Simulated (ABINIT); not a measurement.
# TaNbAg2O6 (P4/mmm): one start, several treatments of the self-energy

Aim: compare treatments of exchange, screening and correlation for the gap of TaNbAg2O6 (P4/mmm).

Main program and level: ABINIT 10.8.3; LDA and many-body steps on it, plane waves.

### 1. The structure

The structure is tetragonal, space group P4/mmm (No. 123). The conventional cell has a = 4.009 Å, b = 4.009 Å, c = 8.022 Å, α = 90.00°, β = 90.00°, γ = 90.00°. Nearest to Ta lie 6 O at 1.99 to 2.00 Å. Nearest to Nb lie 6 O at 2.00 to 2.02 Å. Nearest to Ag lie 12 O at 2.83 to 2.84 Å. O has 2 Nb at 2.00 Å nearest. Nearest to O lie 2 Ta at 2.00 Å. Nearest to O lie 1 Ta at 1.99 Å and 1 Nb at 2.02 Å. Farther neighbours and most contacts between anions are not listed.

The cell and positions are those that the Materials Project relaxed with its own functionals (PBE, PBE+U or r2SCAN), kept fixed. Spin-orbit coupling is left out unless a step names it.

### 2. Empty states on the mesh, 2×2×1 mesh, 283 bands

This step: ABINIT 10.8.3; DFT, LDA, plane waves, norm-conserving pseudopotentials.

The sums over transitions need many empty states on a uniform mesh; this step solves for them.

run.abi reads:

```
acell 3*1.0 Angstrom
rprim 
  4.008597000000 0.000000000000 0.000000000000
  0.000000000000 4.008597000000 0.000000000000
  0.000000000000 0.000000000000 8.022233000000
ntypat 4
znucl 73 41 47 8
natom 10
typat 1 2 3 3 4 4 4 4 4 4
xred 
  0.500000000000 0.500000000000 0.500000000000
  0.500000000000 0.500000000000 0.000000000000
  0.000000000000 0.000000000000 0.750000000000
  0.000000000000 0.000000000000 0.250000000000
  0.500000000000 0.000000000000 0.000000000000
  0.500000000000 0.000000000000 0.500000000000
  0.500000000000 0.500000000000 0.748523000000
  0.500000000000 0.500000000000 0.251477000000
  0.000000000000 0.500000000000 0.000000000000
  0.000000000000 0.500000000000 0.500000000000
pp_dirpath "pseudos"
pseudos "Ta.upf, Nb.upf, Ag.upf, O.upf"
ecut 39
ngkpt 2 2 1
nshiftk 1
shiftk 0 0 0
kptopt 1
chksymbreak 0
iscf -2
irdden 1
istwfk *1
nband 283
nbdbuf 24
tolwfr 1e-09
nstep 60
prtvol 0
indata_prefix "in"
outdata_prefix "out"
tmpdata_prefix "tmp"
```

Run with:

```sh
$ OMP_NUM_THREADS=1 mpirun -n 4 abinit run.abi > log
```

Numbers of over 12 decimals in the logs are rounded to 6 here.

What it wrote:

```text
.Version 10.8.3 of ABINIT. v10.8.2 released Aug 2026.

 Symmetries : space group P4/m m m (#123); Bravais tP (primitive tetrag.)
[... echo of the input left out ...]
== DATASET  1 ==================================================================
-   mpi_nproc: 4, omp_nthreads: 1 (-1 if OMP is not activated)
-    --> not optimal distribution: autoparal keyword recommended in input file <--

--- !DatasetInfo
iteration_state: {dtset: 1, }
dimensions: {natom: 10, nkpt: 3, mband: 283, nsppol: 1, nspinor: 1, nspden: 1, mpw: 10142, }
cutoff_energies: {ecut:  39.0, pawecutdg:  -1.0, }
[...]
2.97573    2.98909    2.99298    2.99376    2.99376    3.00498    3.01034    3.01679
   3.01779    3.05199    3.05204    3.06871    3.06913    3.06986    3.08179    3.08380
   3.09269    3.09759    3.10427
 prteigrs : prtvol=0 or 1, do not print more k-points.

== END DATASET(S) ==============================================================
================================================================================

 -outvars: echo values of variables after computation  --------
            nband         283
             nkpt           3
          spgroup         123
 [... the other variables as echoed above ...]

 Calculation completed.
```

Wall time 5.4 min (4 MPI ranks of Arm Neoverse N1, shared host); peak memory 0.49 GiB.

Numbers from this step:

```
gap                                                           : 1.353 eV
k of the valence top                                          : 0.5, 0, 0
k of the conduction bottom                                    : 0, 0, 0
least direct gap                                              : 1.543 eV
k points computed                                             : 3
lowest point of the top converged band, above the valence top : 72.3918 eV
```

On this mesh the gap is 1.353 eV.

The density comes from a self-consistent run that is not shown.

### 3. Screening, 2×2×1 mesh, 135 bands, screening to 114.3 eV

The RPA dielectric matrix is built and inverted for each q.

This step: RPA screening on LDA, plane waves, norm-conserving pseudopotentials.

Edit run.abi of step 2 so:

```diff
@@ -28,10 +28,11 @@
 chksymbreak 0
-iscf -2
-irdden 1
 istwfk *1
-nband 283
-nbdbuf 24
-tolwfr 1e-09
-nstep 60
-prtvol 0
+occopt 1
+irdwfk 1
+optdriver 3
+nband 135
+ecuteps 4.2
+inclvkb 2
+awtr 1
+symchi 1
 indata_prefix "in"
```

What it wrote:

```text
.Version 10.8.3 of ABINIT. v10.8.2 released Aug 2026.

 Symmetries : space group P4/m m m (#123); Bravais tP (primitive tetrag.)
[... echo of the input left out ...]
== DATASET  1 ==================================================================
-   mpi_nproc: 4, omp_nthreads: 1 (-1 if OMP is not activated)

--- !DatasetInfo
iteration_state: {dtset: 1, }
dimensions: {natom: 10, nkpt: 3, mband: 135, nsppol: 1, nspinor: 1, nspden: 1, mpw: 10142, }
cutoff_energies: {ecut:  39.0, pawecutdg:  -1.0, }
electrons: {nelect:   1.00000000E+02, charge:   0.00000000E+00, occopt:   1.00000000E+00, tsmear:   1.00000000E-02, }

 SCREENING: Calculation of the susceptibility and dielectric matrices

 Based on a program developped by R.W. Godby, V. Olevano, G. Onida, and L. Reining.
 Incorporated in ABINIT by V. Olevano, G.-M. Rignanese, and M. Torrent.
.Using double precision arithmetic ; gwpc =  8

[... cell and pseudopotentials left out ...]
--------------------------------------------------------------------------------

 ==== K-mesh for the wavefunctions ====
 Number of points in the irreducible wedge :     3
[... list of points left out ...]
 Together with 16 symmetry operations and time-reversal symmetry
 yields     4 points in the full Brillouin Zone.

 ==== Q-mesh for the screening function ====
 Number of points in the irreducible wedge :     3
[... list of points left out ...]
 Together with 16 symmetry operations and time-reversal symmetry
 yields     4 points in the full Brillouin Zone.

 setmesh: FFT mesh size selected  =    30x   30x   60
          total number of points  =        54000

 vcoul_init : cutoff-mode = AUXILIARY_FUNCTION
 q-points for optical limit:   1
     1)      0.000010    0.000020    0.000030

- screening: taking advantage of time-reversal symmetry
- Maximum band index for partially occupied states nbvw = 50
- Remaining bands to be divided among processors   nbcw = 85
- Number of bands treated by each node ~21

 Number of electrons calculated from density =  100.0000; Expected =  100.0000
 average of density, n =  0.114954
 r_s =    1.2758
 omega_plasma =   32.7052 [eV]

 calculating chi0 at frequencies [eV] :
  1    0.000000E+00    0.000000E+00
  2    0.000000E+00    3.270523E+01

--------------------------------------------------------------------------------
  q-point number  1        q = ( 0.000000, 0.000000, 0.000000) [r.l.u.]
--------------------------------------------------------------------------------
[... chi0 elements left out ...]
 For q-point:  0.000010 0.000020 0.000030
  dielectric constant =  14.7214
  dielectric constant without local fields =  15.4876

  Average fulfillment of the sum rule on Im[epsilon] for q-point    1 :     42.83  [%]
[... wings left out ...]
  q-point number  2        q = ( 0.500000, 0.000000, 0.000000) [r.l.u.]
--------------------------------------------------------------------------------
[... chi0 elements left out ...]
  Average fulfillment of the sum rule on Im[epsilon] for q-point    2 :     45.27  [%]

 [... 1 further q-points ...]
```

Wall time 98 s (4 MPI ranks); peak memory 1.9 GiB; 6.5 min of CPU time.

Numbers from this step:

```
ε∞ with local fields, on this mesh, along the program's q direction : 14.72
the same without local fields                                       : 15.49
plasma frequency                                                    : 32.71 eV
plane waves in the screening matrix                                 : 353
```

Local fields lower ε∞ by 5 %. On a Γ-centred mesh this coarse the value itself is usually too large, while a short band sum pulls it down.

### 4. G0W0, Godby-Needs plasmon pole

The self-energy is evaluated for the states that the input lists, and the levels follow from it, in one-shot runs by the linearised quasiparticle equation.

This step: G0W0 on LDA, plane waves, norm-conserving pseudopotentials.

Edit run.abi of step 3 so:

```diff
@@ -31,8 +31,17 @@
 irdwfk 1
-optdriver 3
+optdriver 4
 nband 135
+gwcalctyp 0
+ecutsigx 39
+symsigma 1
+nkptgw 2
+kptgw 
+  0.5000000000 0.0000000000 0.0000000000
+  0.0000000000 0.0000000000 0.0000000000
+bdgw 
+  49 52
+  49 52
 ecuteps 4.2
-inclvkb 2
-awtr 1
-symchi 1
+irdscr 1
+ppmodel 1
 indata_prefix "in"
```

What it wrote:

```text
.Version 10.8.3 of ABINIT. v10.8.2 released Aug 2026.

 Symmetries : space group P4/m m m (#123); Bravais tP (primitive tetrag.)
[... echo of the input left out ...]
== DATASET  1 ==================================================================
-   mpi_nproc: 4, omp_nthreads: 1 (-1 if OMP is not activated)

--- !DatasetInfo
iteration_state: {dtset: 1, }
dimensions: {natom: 10, nkpt: 3, mband: 135, nsppol: 1, nspinor: 1, nspden: 1, mpw: 10142, }
cutoff_energies: {ecut:  39.0, pawecutdg:  -1.0, }
electrons: {nelect:   1.00000000E+02, charge:   0.00000000E+00, occopt:   1.00000000E+00, tsmear:   1.00000000E-02, }

 SIGMA: Calculation of the GW corrections

 Based on a program developped by R.W. Godby, V. Olevano, G. Onida, and L. Reining.
 Incorporated in ABINIT by V. Olevano, G.-M. Rignanese, and M. Torrent.
.Using double precision arithmetic ; gwpc =  8

[... cell and pseudopotentials left out ...]
--------------------------------------------------------------------------------

 ==== K-mesh for the wavefunctions ====
 Number of points in the irreducible wedge :     3
[... list of points left out ...]
 Together with 16 symmetry operations and time-reversal symmetry
 yields     4 points in the full Brillouin Zone.

 ==== Q-mesh for screening function ====
 Number of points in the irreducible wedge :     3
[... list of points left out ...]
 Together with 16 symmetry operations and time-reversal symmetry
 yields     4 points in the full Brillouin Zone.

 vcoul_init : cutoff-mode = AUXILIARY_FUNCTION
 q-points for optical limit:   1
     1)      0.000010    0.000020    0.000030
 setmesh: FFT mesh size selected  =    45x   45x   90
          total number of points  =       182250

 Number of electrons calculated from density =  100.0000; Expected =  100.0000
 average of density, n =  0.114954
 r_s =    1.2758
 omega_plasma =   32.7052 [eV]

 === KS Band Gaps ===
  >>>> For spin  1
   Minimum direct gap =   1.5427 [eV], located at k-point      :   0.0000  0.0000  0.0000
   Fundamental gap    =   1.3530 [eV], Top of valence bands at :   0.5000  0.0000  0.0000
                                       Bottom of conduction at :   0.0000  0.0000  0.0000
 SIGMA fundamental parameters:
 PLASMON POLE MODEL  1
 number of plane-waves for SigmaX                10119
 number of plane-waves for SigmaC and W            353
 number of plane-waves for wavefunctions         10119
 number of bands                                   135
 number of independent spin polarizations            1
 number of spinorial components                      1
 number of k-points in IBZ                           3
 number of q-points in IBZ                           3
 number of symmetry operations                      16
 number of k-points in BZ                            4
 number of q-points in BZ                            4
 number of frequencies for dSigma/dE                 9
 frequency step for dSigma/dE [eV]                0.25
 number of omega for Sigma on real axis              0
 max omega for Sigma on real axis  [eV]           0.00
 zcut for avoiding poles [eV]                     0.10

 EPSILON^-1 parameters (SCR file):
 dimension of the eps^-1 matrix on file            353
 dimension of the eps^-1 matrix used               353
 number of plane-waves for wavefunctions         10119
 number of bands                                   135
 number of q-points in IBZ                           3
 number of frequencies                               2
 number of real frequencies                          1
 number of imag frequencies                          1

 matrix elements of self-energy operator (all in [eV])

 Perturbative Calculation

--- !SelfEnergy_ee
iteration_state: {dtset: 1, }
kpoint     : [   0.500,    0.000,    0.000, ]
spin       : 1
KS_gap     :    1.566
QP_gap     :    2.823
Delta_QP_KS:    1.257
data: !SigmaeeData |
     Band     E0 <VxcDFT>   SigX SigC(E0)      Z dSigC/dE  Sig(E)    E-E0       E
       49   5.648 -22.907 -28.750   5.797   0.778  -0.286 -22.942  -0.036   5.613
       50   5.832 -21.305 -26.516   5.551   0.766  -0.306 -21.045   0.260   6.093
       51   7.398 -15.771  -9.536  -4.363   0.811  -0.233 -14.253   1.518   8.916
       52   9.630 -18.672 -12.544  -4.090   0.777  -0.287 -17.089   1.583  11.214

--- !SelfEnergy_ee
iteration_state: {dtset: 1, }
kpoint     : [   0.000,    0.000,    0.000, ]
spin       : 1
KS_gap     :    1.543
QP_gap     :    3.026
Delta_QP_KS:    1.483
data: !SigmaeeData |
     Band     E0 <VxcDFT>   SigX SigC(E0)      Z dSigC/dE  Sig(E)    E-E0       E
       49   5.643 -22.907 -28.755   5.787   0.778  -0.286 -22.955  -0.047   5.595
       50   5.643 -22.907 -28.755   5.787   0.778  -0.286 -22.955  -0.047   5.595
       51   7.185 -16.383 -10.292  -4.311   0.807  -0.239 -14.947   1.436   8.621
       52   7.337 -12.228  -6.863  -4.066   0.826  -0.210 -11.154   1.074   8.411

== END DATASET(S) ==============================================================
================================================================================

 -outvars: echo values of variables after computation  --------
           etotal      0.0000000000E+00
            nband         135
             nkpt           3
          spgroup         123
 [... the other variables as echoed above ...]

 Calculation completed.
```

Elapsed: 21 s, on 4 MPI ranks; peak memory 1.1 GiB.

Numbers from this step:

- G0W0 gap on the points computed: 2.318 eV
- starting gap on the mesh: 1.353 eV
- k of the valence top: 0.5, 0, 0
- k of the conduction bottom: 0, 0, 0
- Z at the valence top: 0.766
- Z at the conduction bottom: 0.826
- least direct G0W0 gap on the computed points: 2.816 eV

The gap on the mesh goes from 1.35 eV to 2.32 eV, a correction of +0.97 eV.

### 5. G0W0, Engel-Farid plasmon pole

Edit run.abi of step 4 so:

```diff
@@ -45,3 +45,3 @@
 irdscr 1
-ppmodel 1
+ppmodel 4
 indata_prefix "in"
```

What it wrote:

```text
.Version 10.8.3 of ABINIT. v10.8.2 released Aug 2026.

 Symmetries : space group P4/m m m (#123); Bravais tP (primitive tetrag.)
[... echo of the input left out ...]
== DATASET  1 ==================================================================
-   mpi_nproc: 4, omp_nthreads: 1 (-1 if OMP is not activated)

--- !DatasetInfo
iteration_state: {dtset: 1, }
dimensions: {natom: 10, nkpt: 3, mband: 135, nsppol: 1, nspinor: 1, nspden: 1, mpw: 10142, }
cutoff_energies: {ecut:  39.0, pawecutdg:  -1.0, }
electrons: {nelect:   1.00000000E+02, charge:   0.00000000E+00, occopt:   1.00000000E+00, tsmear:   1.00000000E-02, }

 SIGMA: Calculation of the GW corrections

 Based on a program developped by R.W. Godby, V. Olevano, G. Onida, and L. Reining.
 Incorporated in ABINIT by V. Olevano, G.-M. Rignanese, and M. Torrent.
.Using double precision arithmetic ; gwpc =  8

[... cell and pseudopotentials left out ...]
--------------------------------------------------------------------------------

 ==== K-mesh for the wavefunctions ====
 Number of points in the irreducible wedge :     3
[... list of points left out ...]
 Together with 16 symmetry operations and time-reversal symmetry
 yields     4 points in the full Brillouin Zone.

 ==== Q-mesh for screening function ====
 Number of points in the irreducible wedge :     3
[... list of points left out ...]
 Together with 16 symmetry operations and time-reversal symmetry
 yields     4 points in the full Brillouin Zone.

 vcoul_init : cutoff-mode = AUXILIARY_FUNCTION
 q-points for optical limit:   1
     1)      0.000010    0.000020    0.000030
 setmesh: FFT mesh size selected  =    45x   45x   90
          total number of points  =       182250

 Number of electrons calculated from density =  100.0000; Expected =  100.0000
[...]
number of omega for Sigma on real axis              0
 max omega for Sigma on real axis  [eV]           0.00
 zcut for avoiding poles [eV]                     0.10

 EPSILON^-1 parameters (SCR file):
 dimension of the eps^-1 matrix on file            353
 dimension of the eps^-1 matrix used               353
 number of plane-waves for wavefunctions         10119
 number of bands                                   135
 number of q-points in IBZ                           3
 number of frequencies                               2
 number of real frequencies                          1
 number of imag frequencies                          1

 matrix elements of self-energy operator (all in [eV])

 Perturbative Calculation

--- !SelfEnergy_ee
iteration_state: {dtset: 1, }
kpoint     : [   0.500,    0.000,    0.000, ]
spin       : 1
KS_gap     :    1.566
QP_gap     :    2.789
Delta_QP_KS:    1.223
data: !SigmaeeData |
     Band     E0 <VxcDFT>   SigX SigC(E0)      Z dSigC/dE  Sig(E)    E-E0       E
       49   5.648 -22.907 -28.750   5.857   0.790  -0.265 -22.896   0.011   5.659
       50   5.832 -21.305 -26.516   5.587   0.782  -0.279 -21.012   0.294   6.126
       51   7.398 -15.771  -9.536  -4.387   0.821  -0.218 -14.253   1.517   8.915
[...]
--- !SelfEnergy_ee
iteration_state: {dtset: 1, }
kpoint     : [   0.000,    0.000,    0.000, ]
spin       : 1
KS_gap     :    1.543
QP_gap     :    2.987
Delta_QP_KS:    1.445
data: !SigmaeeData |
     Band     E0 <VxcDFT>   SigX SigC(E0)      Z dSigC/dE  Sig(E)    E-E0       E
[...]
51   7.185 -16.383 -10.292  -4.326   0.817  -0.223 -14.941   1.442   8.627
       52   7.337 -12.228  -6.863  -4.237   0.838  -0.193 -11.282   0.946   8.283

== END DATASET(S) ==============================================================
================================================================================

 -outvars: echo values of variables after computation  --------
           etotal      0.0000000000E+00
            nband         135
             nkpt           3
          spgroup         123
 [... the other variables as echoed above ...]

 Calculation completed.
```

It took 15 s on 4 MPI ranks; peak memory 1.1 GiB; 61 s of CPU time.

Numbers from this step:

```yaml
g0w0_gap_on_the_points_computed: 2.157 eV
starting_gap_on_the_mesh: 1.353 eV
k_of_the_valence_top: 0.5, 0, 0
k_of_the_conduction_bottom: 0, 0, 0
z_at_the_valence_top: 0.782
z_at_the_conduction_bottom: 0.838
least_direct_g0w0_gap_on_the_computed_points: 2.643 eV
```

Against G0W0 in ABINIT (2×2×1 mesh, 135 bands, screening to 114.3 eV, Godby-Needs plasmon pole), the gap moves by −0.161 eV.

### 6. G0W0, von der Linden-Horsch plasmon pole

Edit run.abi of step 5 so:

```diff
@@ -45,3 +45,3 @@
 irdscr 1
-ppmodel 4
+ppmodel 3
 indata_prefix "in"
```

What it wrote:

```text
.Version 10.8.3 of ABINIT. v10.8.2 released Aug 2026.

 Symmetries : space group P4/m m m (#123); Bravais tP (primitive tetrag.)
[... echo of the input left out ...]
== DATASET  1 ==================================================================
-   mpi_nproc: 4, omp_nthreads: 1 (-1 if OMP is not activated)

--- !DatasetInfo
iteration_state: {dtset: 1, }
dimensions: {natom: 10, nkpt: 3, mband: 135, nsppol: 1, nspinor: 1, nspden: 1, mpw: 10142, }
cutoff_energies: {ecut:  39.0, pawecutdg:  -1.0, }
[...]
Band     E0 <VxcDFT>   SigX SigC(E0)      Z dSigC/dE  Sig(E)    E-E0       E
[...]
51   7.185 -16.383 -10.292  -4.421   0.857  -0.167 -14.952   1.430   8.616
       52   7.337 -12.228  -6.863  -4.418   0.882  -0.133 -11.392   0.836   8.173

== END DATASET(S) ==============================================================
================================================================================

 -outvars: echo values of variables after computation  --------
           etotal      0.0000000000E+00
            nband         135
             nkpt           3
          spgroup         123
 [... the other variables as echoed above ...]

 Calculation completed.
```

Run time: 16 s. Hardware: 4 MPI ranks; peak memory 1.1 GiB; 62 s of CPU time.

This step gave:

- G0W0 gap on the points computed: 2.049 eV
- starting gap on the mesh: 1.353 eV
- k of the valence top: 0.5, 0, 0
- k of the conduction bottom: 0, 0, 0
- least direct G0W0 gap on the computed points: 2.554 eV

Against G0W0 in ABINIT (2×2×1 mesh, 135 bands, screening to 114.3 eV, Godby-Needs plasmon pole), the gap moves by −0.269 eV.

(Continued in part 2 of 2.)

[Paths, hosts, dates, memory and timing lines, banners, echoed tables and standing remarks are left out of the program output.]

[Logs are printed without paths, hosts, clocks, repeated set-up lines and the standing remarks that a program may print on its own settings, such as how far it seeks lower states.]

[Runs of the session that timed out or met a known fault of the program may be left out.]

[Hosts, paths, dates, database ids (printed as entryN), source tags and the programs' standing remarks are cut or masked in the printed files.]

[G0W0 gaps are taken among the corrected bands and points alone; a level outside them can change the order at an edge.]

[Where the unnamed code stands beside ABINIT at settings called matched, ABINIT's density can come from a denser mesh and the files from another edition; pairs whose starting gaps differed by over 0.03 eV were left out, so agreement reads better than it is.]
